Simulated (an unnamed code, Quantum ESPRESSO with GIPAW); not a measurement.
# 1H: structure against shift in 8 solids

All values are calculated: GIPAW with PBEsol, plane-wave PAW files from pslibrary 1.0.0 recipes, without spin-orbit coupling (Quantum ESPRESSO with GIPAW, a patched development version). Shifts follow from reference lines fitted to measured solids with this functional and these files. 1H: δ = (29.71 − σ) / 1.204, zero at TMS, fitted to 11 measured values, from Ca(BH4)2, Ca(OH)2, CsH2PO4, LiBH4, LiH, MgH2, NaH, NaOH and NH4H2PO4, with a scatter of 0.61 ppm r.m.s., with σ taken with the shape term of a sphere. Kinds of site that fitted badly were split off after the misses were seen, so the scatter is that of the points kept. Spans are on the shift scale, from tensors without the shape term.

Some cells are computed entries of the Materials Project and may be hypothetical forms.

One H site from each crystal (a cation's neighbours lie within 1.2 to 1.3 times its shortest bond, with room for larger anions, an anion's are the cations that count it, and covalent partners count by their radii):

```
 crystal  space group                                                           surroundings  neighbours  mean bond (Å)  δ_iso (ppm)  span (ppm)
 AlO(OH)         Pnnm  centred between two O, which may be the mean of two off-centre places           2          1.215        14.80       34.67
CaP2H6O9          P-1                                      bound to O, H bond to O at 1.56 Å           1          1.030        10.33       30.68
   KHCO2         Cmcm                                                             bound to C           1          1.122         7.16        8.18
    CH4O   P2_12_12_1                                                             bound to C           1          1.102         2.86        8.41
 Ca(OH)2        P-3m1                                                             bound to O           1          0.975         1.67       11.59
 Cd(OH)2           C2                                                             bound to O           1          0.977         0.19       18.14
```

Ranges by kind of site: C: 2.86 to 7.16 ppm (2 sites); O: 0.19 to 10.33 ppm (3 sites).

**Question.** Estimate the values for two more sites:

```
   crystal  space group                        surroundings  neighbours  mean bond (Å)
MgH12Cl2O6         C2/m  bound to O, H bond to Cl at 2.19 Å           1          0.989
 BaH4Br2O2         C2/c                          bound to O           1          0.993
```

Calculated:

```
   crystal  space group                        surroundings  neighbours  mean bond (Å)  δ_iso (ppm)  span (ppm)
MgH12Cl2O6         C2/m  bound to O, H bond to Cl at 2.19 Å           1          0.989         4.19       24.48
 BaH4Br2O2         C2/c                          bound to O           1          0.993         4.18       20.79
```

MgH12Cl2O6 (C2/m) lies inside the range of the 3 listed sites of the same kind. BaH4Br2O2 (C2/c) lies inside the range of the 3 listed sites of the same kind.

Measured cost of this study's runs, whether or not they are used above, on shared hosts:

| program | run | level | formula | atoms | k-mesh | cutoff | hardware | runs | wall time |
| --- | --- | --- | --- | --- | --- | --- | --- | --- | --- |
| unnamed code | SCF and fields at the nuclei | PBEsol | RbCaH3 | 5 | 5×5×5 | 420 eV | 2 threads of Arm Neoverse V1 | 1 | 1.2 s |
| unnamed code | SCF and fields at the nuclei | PBEsol | H4CO | 24 | 4×4×2 | 420 eV | 4 threads of Intel Xeon 6975P-C (Granite Rapids) | 1 | 1.2 s |
| unnamed code | SCF and fields at the nuclei | PBEsol | KHCO2; CaH2O2; CdH2O2 | 5 to 10 | 4×4×3 to 6×6×4 | 420 eV | 4 threads of Arm Neoverse V2 | 3 | 0.9 to 1.2 s each |
| unnamed code | SCF and fields at the nuclei | PBEsol | BaH4Br2O2 | 18 | 3×3×3 | 420 eV | 8 threads of Arm Neoverse V1 | 1 | 3.7 s |
| unnamed code | SCF and fields at the nuclei | PBEsol | AlHO2 | 8 | 4×4×6 | 420 eV | 4 threads of Intel Xeon Platinum 8559C (Emerald Rapids) | 1 | 0.52 s |

Each time is that of one step. Some steps read the files of earlier runs, which need not all be listed here.

[Logs are printed without paths, hosts, clocks, repeated set-up lines and the standing remarks that a program may print on its own settings, such as how far it seeks lower states.]

[Hosts, paths, dates, database ids (printed as entryN), source tags and the programs' standing remarks are cut or masked in the printed files.]

[This study's Quantum ESPRESSO runs used a patched development version (8.0dev).]
